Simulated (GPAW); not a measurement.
How the form of the self-energy moves the gap of ZnCdS2 (P3m1). It takes space group P3m1 (No. 156, trigonal). Conventional cell: a = 4.011 Å, b = 4.011 Å, c = 6.631 Å, α = 90.00°, β = 90.00°, γ = 120.00°. Nearest to Zn lie 4 S at 2.35 to 2.42 Å. Cd has 4 S at 2.52 to 2.56 Å nearest. Nearest to S lie 3 Zn at 2.42 Å and 1 Cd at 2.56 Å. S has 1 Zn at 2.35 Å and 3 Cd at 2.52 Å nearest. Farther neighbours and most contacts between anions are not listed. The calculation used DFT, LDA, plane waves, PAW (and 3 further levels or steps) in GPAW 26.7.0, with cutoff 600 eV, GPAW PAW setups 1.2.1 data release, 3×3×2 k-mesh, nbands 219 in one of its runs. The G0W0, Godby-Needs plasmon pole is 2.146 eV, the one-shot HSE06 is 2.385 eV and the G0W0, extrapolated in the cutoff is 2.194 eV. The one-shot Hartree-Fock is 8.533 eV. The G0W0, full frequency, Hilbert transform is 2.106 eV and the known limits are not at the basis limit; no spin-orbit coupling; coarse k mesh. It took 6 runs, 2.6 min in all on 4 MPI ranks of Arm Neoverse V1, shared host (the runs of this entry). One-shot HSE06: +0.239 eV against G0W0, Godby-Needs plasmon pole. G0W0, extrapolated in the cutoff: +0.048 eV against G0W0, Godby-Needs plasmon pole, at other bands or cutoff, so not like for like. The cell and positions are those that the Materials Project relaxed with its own functionals (PBE, PBE+U or r2SCAN), kept fixed. Limits: no spin-orbit coupling. Bands and cutoff are finite, so the gap is not at the basis limit. The miss can reach some tenths of an eV and take either sign; the mesh is an error of its own. The 3×3×2 mesh is coarse for this cell, which bears on the long-range parts of exchange and screening.

```xyz
4
Lattice="4.0108 0.0000 0.0000 -2.0054 3.4735 0.0000 0.0000 0.0000 6.6306" Properties=species:S:1:pos:R:3 pbc="T T T"
Zn    0.0000    0.0000    6.6290
Cd    0.0000    2.3156    3.3526
S     0.0000    2.3156    5.9146
S     0.0000    0.0000    2.3512
```

[Paths, hosts, dates, memory and timing lines, banners, echoed tables and standing remarks are left out of the program output.]

[Logs are printed without paths, hosts, clocks, repeated set-up lines and the standing remarks that a program may print on its own settings, such as how far it seeks lower states.]

[Runs of the session that timed out or met a known fault of the program may be left out.]

[Hosts, paths, dates, database ids (printed as entryN), source tags and the programs' standing remarks are cut or masked in the printed files.]
